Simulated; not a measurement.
## BP (F-43m):Fe_B, thermodynamic levels from a 54-atom cell

Wanted: the transition levels of a substitutional impurity in BP (F-43m), from a cell of 54 host atoms with 1 B taken out and 1 Fe put in.

Calculated with an electronic-structure code; place-levels on r2SCAN runs: charge-transition levels and formation energies with image-charge correction and potential alignment at the atomic sites; PAW set soft_1.

### 1. Set-up

The cell holds 54 atoms: 26 B, 27 P and 1 Fe. Cell: a = 9.623 Å, b = 9.623 Å, c = 9.623 Å, α = 60.0°, β = 60.0°, γ = 60.0°. It derives from BP (space group F-43m). Nearest the centre at fractional (0.667, 0.333, 0.667): Fe47 at 0.00 Å, P22 at 1.96 Å, P40 at 1.96 Å, P24 at 1.96 Å, P28 at 1.96 Å, B41 at 3.21 Å, B35 at 3.21 Å, B29 at 3.21 Å.

Screening for the image-charge correction: ε∞ = 9.31, ε0 = 9.42, computed on the host (DFPT, PBEsol, on the r2SCAN cell), and a cell off the functional's own equilibrium shifts the ionic part.

The cell's shortest repeat is 9.6 Å.

### 2. The runs of each charge state

A transition level is the Fermi level at which two charge states cost the same, so each charge needs its own total energy, at its own relaxed structure.

Each atom starts 0.05 Å or so off its site in a random direction: a symmetric start keeps its symmetry, and would miss off-centre moves and Jahn–Teller distortions. Forces are taken on a 2×2×2 shifted mesh. The cell holds 1 electron more than the neutral one, with a uniform background that keeps it neutral on the whole.

The sampling was tested on the host first: at the k-points planned (1x1x1 shifted 0.25 0.25 0.25) its energy lies 0.152 eV an atom from the dense-mesh value, so the final energies take a denser sampling.

One state's input; the others differ in charge, spin, start and seed, and in occupations where the table says so.

File qm1.relax/input.yaml:

```yaml
crystal:
  lattice:
    - [0.0, 6.80455623, 6.80455623]
    - [6.80455623, 0.0, 6.80455623]
    - [6.80455623, 6.80455623, 0.0]
  atoms:
    - { symbol: B, position: [0.0, 0.0, 0.0] }
    - { symbol: P, position: [0.25, 0.25, 0.25] }
[... 2 atom lines left out ...]
    - { symbol: B, position: [0.0, 0.0, 0.66666667] }
    - { symbol: P, position: [0.25, 0.25, 0.91666667] }
[... 2 atom lines left out ...]
    - { symbol: B, position: [0.0, 0.33333333, 0.33333333] }
    - { symbol: P, position: [0.25, 0.58333333, 0.58333333] }
    - { symbol: B, position: [0.0, 0.33333333, 0.66666667] }
[... 10 atom lines left out ...]
    - { symbol: P, position: [0.58333333, 0.25, 0.58333333] }
[... 1 atom line left out ...]
    - { symbol: P, position: [0.58333333, 0.25, 0.91666667] }
    - { symbol: B, position: [0.33333333, 0.33333333, 0.0] }
    - { symbol: P, position: [0.58333333, 0.58333333, 0.25] }
[... 1 atom line left out ...]
    - { symbol: P, position: [0.58333333, 0.58333333, 0.58333333] }
    - { symbol: B, position: [0.33333333, 0.33333333, 0.66666667] }
[... 5 atom lines left out ...]
    - { symbol: B, position: [0.33333333, 0.66666667, 0.66666667] }
[... 1 atom line left out ...]
    - { symbol: B, position: [0.66666667, 0.0, 0.0] }
[... 2 atom lines left out ...]
    - { symbol: P, position: [0.91666667, 0.25, 0.58333333] }
    - { symbol: B, position: [0.66666667, 0.0, 0.66666667] }
[... 1 atom line left out ...]
    - { symbol: B, position: [0.66666667, 0.33333333, 0.0] }
[... 1 atom line left out ...]
    - { symbol: B, position: [0.66666667, 0.33333333, 0.33333333] }
[... 1 atom line left out ...]
    - { symbol: Fe, position: [0.66666667, 0.33333333, 0.66666667] }
[... 3 atom lines left out ...]
    - { symbol: B, position: [0.66666667, 0.66666667, 0.33333333] }
[... 1 atom line left out ...]
    - { symbol: B, position: [0.66666667, 0.66666667, 0.66666667] }
    - { symbol: P, position: [0.91666667, 0.91666667, 0.91666667] }
  host:
    repeats: [3, 3, 3]
    atoms:
      - { symbol: B, position: [0.0, 0.0, 0.0] }
      - { symbol: P, position: [0.75, 0.75, 0.75] }
total_charge: -1
basis:
  ecutwfc: 500
  xc_grid: 2
hamiltonian:
  xc: r2scan
  pseudopotentials: { kind: paw, paw: { folder: soft_1 } }
kpoints:
  mp_grid: { grid: [2, 2, 2], shift: [0.5, 0.5, 0.5] }
scf:
  occupations: { method: fixed }
  max_iter: 100
output:
  forces: true
  charged_corrections:
    epsilon: 9.31
    static_epsilon: 9.42
    defect_position: [0.666667, 0.333333, 0.666667]
relax:
  f_tol: 0.02
  max_steps: 80
  random_displacement: { amplitude: 0.05, seed: 8527 }
checkpoint:
  write: "../qm1.relax.run"
  compress: false
  write_wavefunctions: true
  write_every: 100000
```

Launch:

```bash
$ dft run input.yaml --threads 4 --pin off --max-ram 7536MiB --backend cpu --events-out ev --progress --plain --runs-dir out
```

The run of this state that the levels use, under r2SCAN:

File qm1.point/input.yaml:

```yaml
crystal:
  checkpoint: "../qm1.relax.run"
  host: checkpoint
total_charge: -1
basis:
  ecutwfc: 500
  xc_grid: 2
hamiltonian:
  xc: r2scan
  pseudopotentials: { kind: paw, paw: { folder: soft_1 } }
kpoints:
  mp_grid: { grid: [2, 2, 2], shift: [0.5, 0.5, 0.5] }
scf:
  occupations: { method: fixed }
  max_iter: 100
output:
  forces: true
  eigenvalues: true
  charged_corrections:
    epsilon: 9.31
    static_epsilon: 9.42
    defect_position: [0.666667, 0.333333, 0.666667]
  eigenstates: { localisation: true }
  populations: true
  band_densities: [{ bands: [v1, v1] }, { bands: [c1, c1] }]
  write_density: true
  write_potential: true
  volumetric_format: npy
checkpoint:
  read: "../qm1.relax.run"
  write: "../qm1.point.run"
  compress: false
  write_wavefunctions: false
  write_every: 100000
```

Relaxations under r2SCAN at a 2×2×2 shifted mesh; times on 4 threads of Arm Neoverse N1, shared host:

| charge | moment (μB) | occupations | outcome | steps | largest displacement against the far atoms (Å) | time |
| --- | --- | --- | --- | --- | --- | --- |
| −1 | 0 | fixed | converged | 7 | 0.12 | 6.3 min |
| −1 | 4 | fixed | converged | 5 | 0.17 | 13 min |
| −1 | 2 | fixed | converged | 11 | 0.17 | 19 min |
| 0 | 1 | fixed | converged | 5 | 0.13 | 11 min |
| 0 | 5 | fixed | converged | 5 | 0.21 | 9.9 min |
| 0 | 3 | fixed | converged | 7 | 0.22 | 18 min |
| +1 | 0 | fixed | converged | 6 | 0.15 | 5.6 min |
| +1 | 4 | fixed | converged | 6 | 0.23 | 13 min |
| +1 | 2 | fixed | converged | 7 | 0.18 | 19 min |

Single points under r2SCAN at a 2×2×2 shifted mesh; times on 4 threads of Arm Neoverse N1, shared host:

| charge | moment (μB) | occupations | outcome | time |
| --- | --- | --- | --- | --- |
| −1 | 0 | fixed | converged | 63 s |
| −1 | 4 | fixed | converged | 1.8 min |
| −1 | 2 | fixed | converged | 98 s |
| 0 | 1 | fixed | converged | 1.9 min |
| 0 | 5 | fixed | converged | 95 s |
| 0 | 3 | fixed | converged | 1.7 min |
| +1 | 0 | fixed | converged | 43 s |
| +1 | 4 | fixed | converged | 97 s |
| +1 | 2 | fixed | converged | 1.8 min |

Distances (Å) from Fe47 to the nearest atoms after relaxation with r2SCAN:

```csv
charge,moment (μB),1.,2.,3.,4.,5.,6.
−1,0,P 2.06,P 2.06,P 2.06,P 2.08,B 3.18,B 3.18
−1,4,P 2.13,P 2.13,P 2.13,P 2.13,B 3.22,B 3.23
−1,2,P 2.08,P 2.09,P 2.09,P 2.09,B 3.19,B 3.20
0,1,P 2.09,P 2.09,P 2.09,P 2.09,B 3.21,B 3.21
0,5,P 2.17,P 2.17,P 2.17,P 2.17,B 3.23,B 3.23
0,3,P 2.12,P 2.13,P 2.14,P 2.14,B 3.17,B 3.20
+1,0,P 2.09,P 2.10,P 2.10,P 2.10,B 3.22,B 3.22
+1,4,P 2.16,P 2.17,P 2.18,P 2.19,B 3.22,B 3.22
+1,2,P 2.14,P 2.14,P 2.14,P 2.14,B 3.21,B 3.22
```

### 3. Placing the levels, r2SCAN

A charged cell interacts with its images and the background, and its potential has another zero than the host's. place-levels removes the first by a point-charge model, screened by the static dielectric constant since the ions have relaxed around the charge, and the second by comparing potentials at atoms far from the defect.

The host is a run of the defect-free crystal in the same cutoffs, grids and k-points, so that basis and sampling errors cancel in part in the differences. The host is run in a cell of 2 atoms on a matching mesh. Its band edges are searched through the zone by a band path, so the gap is smaller than, or equal to, that on the mesh. Chemical potentials are energies per atom of B (alpha-rhombohedral (B12)) and Fe (bcc), run with the same functional and cutoff.

File levels.point.yaml:

```yaml
host:
  run: host.point.run
states: [qm1.point.run, qm1_M4.point.run, qm1_M2.point.run, q0_M1.point.run, q0_M5.point.run, q0_M3.point.run, qp1.point.run, qp1_M4.point.run, qp1_M2.point.run]
geometry_from:
  qm1.point.run: qm1.relax.run
  qm1_M4.point.run: qm1_M4.relax.run
  qm1_M2.point.run: qm1_M2.relax.run
  q0_M1.point.run: q0_M1.relax.run
  q0_M5.point.run: q0_M5.relax.run
  q0_M3.point.run: q0_M3.relax.run
  qp1.point.run: qp1.relax.run
  qp1_M4.point.run: qp1_M4.relax.run
  qp1_M2.point.run: qp1_M2.relax.run
  host.point.run: host.relax.run
chemical_potentials:
  B:
    energy: -156.554104
    dataset: <sha256 of the dataset>
  Fe:
    energy: -4485.887974
    dataset: "<sha256 of the dataset>"
epsilon: 9.31
static_epsilon: 9.42
vertical:
  - { from: qm1.point.run, to: qm1.point_neutral.run }
  - { from: qm1_M4.point.run, to: qm1_M4.point_neutral.run }
  - { from: qm1_M2.point.run, to: qm1_M2.point_neutral.run }
  - { from: qp1.point.run, to: qp1.point_neutral.run }
  - { from: qp1_M4.point.run, to: qp1_M4.point_neutral.run }
  - { from: qp1_M2.point.run, to: qp1_M2.point_neutral.run }
```

Launch:

```bash
$ dft place-levels levels.point.yaml -- --threads 4 --pin off --max-ram 7536MiB
```

Numbers of over 12 decimals in the logs are rounded to 6 here.

Output:

```text
[... repeated set-up lines and file paths are left out, and long positions are rounded to six places ...]
(+1/0) 0.361 eV above the valence edge, 1.046 eV under the conduction edge
(0/-1) 1.292 eV above the valence edge, 0.115 eV under the conduction edge
formation energy of charge +1: +2.715 eV with the Fermi level at the valence edge
formation energy of charge 0: +3.076 eV with the Fermi level at the valence edge
formation energy of charge -1: +4.368 eV with the Fermi level at the valence edge
vertical -1 to 0: no energy, since no alignment is typed
  the change from vertical[0].from (qm1.point.run) to vertical[0].to (qm1.point_neutral.run): by its potential at epsilon 9.31 it stands at 0.627 0.294 0.627, with an rms radius of about 2.2 Å (1.3 1.3 1.3 Å across the planes of the cell's vectors); [...]
vertical -1 to 0: no energy, since no alignment is typed
  the change from vertical[1].from (qm1_M4.point.run) to vertical[1].to (qm1_M4.point_neutral.run): by its potential at epsilon 9.31 it stands at 0.609 0.276 0.610, with an rms radius of about 2.6 Å (1.5 1.5 1.5 Å across the planes of the cell's vectors); [...]
vertical -1 to 0: no energy, since no alignment is typed
  the change from vertical[2].from (qm1_M2.point.run) to vertical[2].to (qm1_M2.point_neutral.run): by its potential at epsilon 9.31 it stands at 0.635 0.298 0.632, with an rms radius of about 1.8 Å (1.2 0.9 0.9 Å across the planes of the cell's vectors); [...]
vertical +1 to 0: no energy, since no alignment is typed
  the change from vertical[3].from (qp1.point.run) to vertical[3].to (qp1.point_neutral.run): by its potential at epsilon 9.31 it stands at 0.625 0.290 0.624, with an rms radius of about 2.1 Å (1.2 1.2 1.2 Å across the planes of the cell's vectors); [...]
[...]
of states[4] (q0_M5.point.run): its alignment with the host at atomic sites is doubtful: the mean over the far sites moves by +0.0527 eV from their farther parts to their nearer, more than 0.05 eV. [...]
  of states[0] (qm1.point.run): its alignment with the host at atomic sites is doubtful: the mean over the far sites moves by +0.1079 eV from their farther parts to their nearer, more than 0.05 eV. [...]
  of states[1] (qm1_M4.point.run): it parts from the run at its places by a charge that spreads by about 1.5 Å along one vector (1.4 Å or more is wide), by its potential at epsilon 9.31, taken for that of held ions (one typed too small widens it), where the [...]
  of vertical[0].to (qm1.point_neutral.run): stability_check_not_made
  of vertical[1].from (qm1_M4.point.run): its moments are held at its close (magnetization.spin_locking), by a field of 0.052 eV a Bohr magneton, and its energy and levels are of the state that this holds: a run that lets them go can end lower; [...]
  of vertical[1].to (qm1_M4.point_neutral.run): stability_check_not_made
  of vertical[2].from (qm1_M2.point.run): band_overlap_at_count; stability_check_not_made; of the run under geometry_from: band_overlap_at_count
  of vertical[2].to (qm1_M2.point_neutral.run): stability_check_not_made
  of vertical[3].to (qp1.point_neutral.run): stability_check_not_made
  of vertical[4].from (qp1_M4.point.run): its moments are held at its close (magnetization.spin_locking), by a field of 0.162 eV a Bohr magneton, and its energy and levels are of the state that this holds: a run that lets them go can end lower; [...]
  of vertical[4].to (qp1_M4.point_neutral.run): stability_check_not_made
  of vertical[5].from (qp1_M2.point.run): its moments are held at its close (magnetization.spin_locking), by a field of 0.099 eV a Bohr magneton, and its energy and levels are of the state that this holds: a run that lets them go can end lower; [...]
  of vertical[5].to (qp1_M2.point_neutral.run): stability_check_not_made
```

Elapsed: 1.4 s, on 4 threads of Arm Neoverse N1, shared host.

Levels between the charges placed, in eV above the valence top:

|  | gap (eV) | (+1/0) | (0/−1) |
| --- | --- | --- | --- |
| r2SCAN | 1.41 | 0.36 | 1.29 |

Corrections by state:

| charge | moment (μB) | image terms and alignment (eV) | band filling (eV) | ε used | over the lowest of its charge, as the program ranks them, band filling apart (eV) |
| --- | --- | --- | --- | --- | --- |
| +1 | 0.0 | 0.387 | - | 9.42 | 0.000 |
| 0 | 1.0 | 0.000 | - | - | 0.000 |
| −1 | 2.0 | 0.039 | - | 9.42 | 0.000 |
| +1 | 2.0 | 0.392 | - | 9.42 | 0.644 |
| +1 | 4.0 | 0.415 | - | 9.42 | 1.146 |
| 0 | 3.0 | 0.000 | - | - | 0.679 |
| 0 | 5.0 | 0.000 | - | - | 1.033 |
| −1 | 0.0 | 0.038 | - | 9.42 | 0.117 |
| −1 | 4.0 | 0.014 | - | 9.42 | 0.445 |

The charged structures listed were also run neutral, and place-levels reads from each pair, by the potential or the spins, how wide the charge is by which they differ; that can be the carrier of either run.

| charge | rms radius (Å) | spread where it is widest against the cell (Å) | wide from (Å) | reading |
| --- | --- | --- | --- | --- |
| +1 | 2.1 | 1.22 | 1.36 | narrow |
| −1 | 1.8 | 1.22 | 1.36 | narrow |

The neutral runs of these pairs need not share the spin of the lowest neutral state, and very wide values only mean spread over the cell.

From the program's caveats on the states, each cut to its opening words:

- charge +1: its alignment with the host at atomic sites is doubtful: the mean over the far sites moves by -0.1207 eV from their farther parts to their nearer, more than [...]
- charge 0 (1 μB), −1 (2 μB), +1 (2 μB), +1 (4 μB), 0 (3 μB), 0 (5 μB), −1 (4 μB): flagged: stability check not made
- charge −1 (2 μB): its alignment with the host at atomic sites is doubtful: the mean over the far sites moves by +0.1226 eV from their farther parts to their nearer, more than [...]
- charge −1 (2 μB), +1 (4 μB), 0 (3 μB): filled levels lie above empty ones at the fixed electron count
- charge +1 (2 μB): its alignment with the host at atomic sites is doubtful: the mean over the far sites moves by -0.1106 eV from their farther parts to their nearer, more than [...]
- charge +1 (2 μB): its moments are held at its close (magnetization.spin_locking), by a field of 0.099 eV a Bohr magneton, and its energy and levels are of the state that this [...]
- charge +1 (4 μB): its alignment with the host at atomic sites is doubtful: the mean over the far sites moves by -0.0822 eV from their farther parts to their nearer, more than [...]
- charge +1 (4 μB): its moments are held at its close (magnetization.spin_locking), by a field of 0.162 eV a Bohr magneton, and its energy and levels are of the state that this [...]
- charge 0 (3 μB): its moments are held at its close (magnetization.spin_locking), by a field of 0.223 eV a Bohr magneton, and its energy and levels are of the state that this [...]
- charge 0 (5 μB): its alignment with the host at atomic sites is doubtful: the mean over the far sites moves by +0.0527 eV from their farther parts to their nearer, more than [...]
- charge 0 (5 μB): its moments are held at its close (magnetization.spin_locking), by a field of 0.018 eV a Bohr magneton, and its energy and levels are of the state that this [...]
- charge −1: its alignment with the host at atomic sites is doubtful: the mean over the far sites moves by +0.1079 eV from their farther parts to their nearer, more than [...]
- charge −1 (4 μB): it parts from the run at its places by a charge that spreads by about 1.5 Å along one vector (1.4 Å or more is wide), by its potential at epsilon 9.31, taken [...]
- charge −1 (4 μB): its alignment with the host at atomic sites is doubtful: the mean over the far sites moves by +0.1548 eV from their farther parts to their nearer, more than [...]

The host's formation energy from the elements is -0.484 eV per atom; it sets how far the chemical potentials can move.

Limit set by the element alone; other compounds of these elements are not counted. Chemical potentials from the elements' reference states: B 0.00 eV, P -0.97 eV, Fe 0.00 eV. Formation energy by charge state (B-rich; gap 1.41 eV):

```
charge  at valence top (eV)  at conduction bottom (eV)  correction included (eV)
    +1                 2.71                       4.12                      0.39
     0                 3.08                       3.08                      0.00
    −1                 4.37                       2.96                      0.04
```

| Fermi level (eV) | lowest formation energy (eV) |
| --- | --- |
| 0.00 | 2.71 |
| 0.13 | 2.84 |
| 0.26 | 2.97 |
| 0.38 | 3.08 |
| 0.51 | 3.08 |
| 0.64 | 3.08 |
| 0.77 | 3.08 |
| 0.90 | 3.08 |
| 1.02 | 3.08 |
| 1.15 | 3.08 |
| 1.28 | 3.08 |
| 1.41 | 2.96 |

Limit set by the element alone; other compounds of these elements are not counted. Chemical potentials from the elements' reference states: P 0.00 eV, B -0.97 eV, Fe 0.00 eV. Formation energy by charge state (P-rich; gap 1.41 eV):

| charge | at valence top (eV) | at conduction bottom (eV) | correction included (eV) |
| --- | --- | --- | --- |
| +1 | 1.75 | 3.15 | 0.39 |
| 0 | 2.11 | 2.11 | 0.00 |
| −1 | 3.40 | 1.99 | 0.04 |

```csv
Fermi level (eV),lowest formation energy (eV)
0.00,1.75
0.13,1.87
0.26,2.00
0.38,2.11
0.51,2.11
0.64,2.11
0.77,2.11
0.90,2.11
1.02,2.11
1.15,2.11
1.28,2.11
1.41,1.99
```

### 4. Results

* gap of the host: 1.41 eV (r2SCAN)
* level (plus 1/0): 0.36 eV above the valence top
* level (0/minus 1): 1.29 eV above the valence top
* lowest of the charges placed, just above the valence top (0.02 eV): +1
* lowest of the charges placed, just below the conduction bottom (0.02 eV): −1
* lowest formation energy at mid-gap of the charges run, B-rich: 3.08 eV
* lowest formation energy at mid-gap of the charges run, P-rich: 2.11 eV

What this shows: Of the charges placed (−1, 0 and +1), the lowest changes at 0.36 eV (+1/0) and 1.29 eV (0/−1) above the valence top, in a gap of 1.41 eV. (+1/0) lies nearer to a band edge than the share of the finite-size correction in it (0.39 eV), and that correction holds for a localised charge alone. (0/−1) lies 0.12 eV from a band edge, less than the doubt on such levels. Charges above +1 and below −1 were not placed, so these runs say nothing of levels that involve them. States placed: +1 at 0 μB, 2 μB and 4 μB; 0 at 1 μB, 3 μB and 5 μB; −1 at 2 μB, 0 μB and 4 μB. Other spin states or structures, where not listed, weren't placed. Fe is taken at its element; compounds, which aren't counted here, bound the chemical potentials and would shift these formation energies. The program doubts the alignment of potentials for at least one state, a sign that the cell is small. Limits: r2SCAN makes the gap too small and tends to spread out bound carriers.

[Logs are printed without paths, hosts, clocks, repeated set-up lines and the standing remarks that a program may print on its own settings, such as how far it seeks lower states.]

[Hosts, paths, dates, database ids (printed as entryN), source tags and the programs' standing remarks are cut or masked in the printed files.]

[Where a table of states has a column of steps, it counts the stored structures, which are thinned; the runs took as many ionic steps or more.]

[A defect's name tells the site on which it was built; relaxed atoms can leave that site.]

[For some hosts the program warned that the k-mesh of the response run may be too coarse for force constants and the static dielectric constant; such warnings are not shown here.]
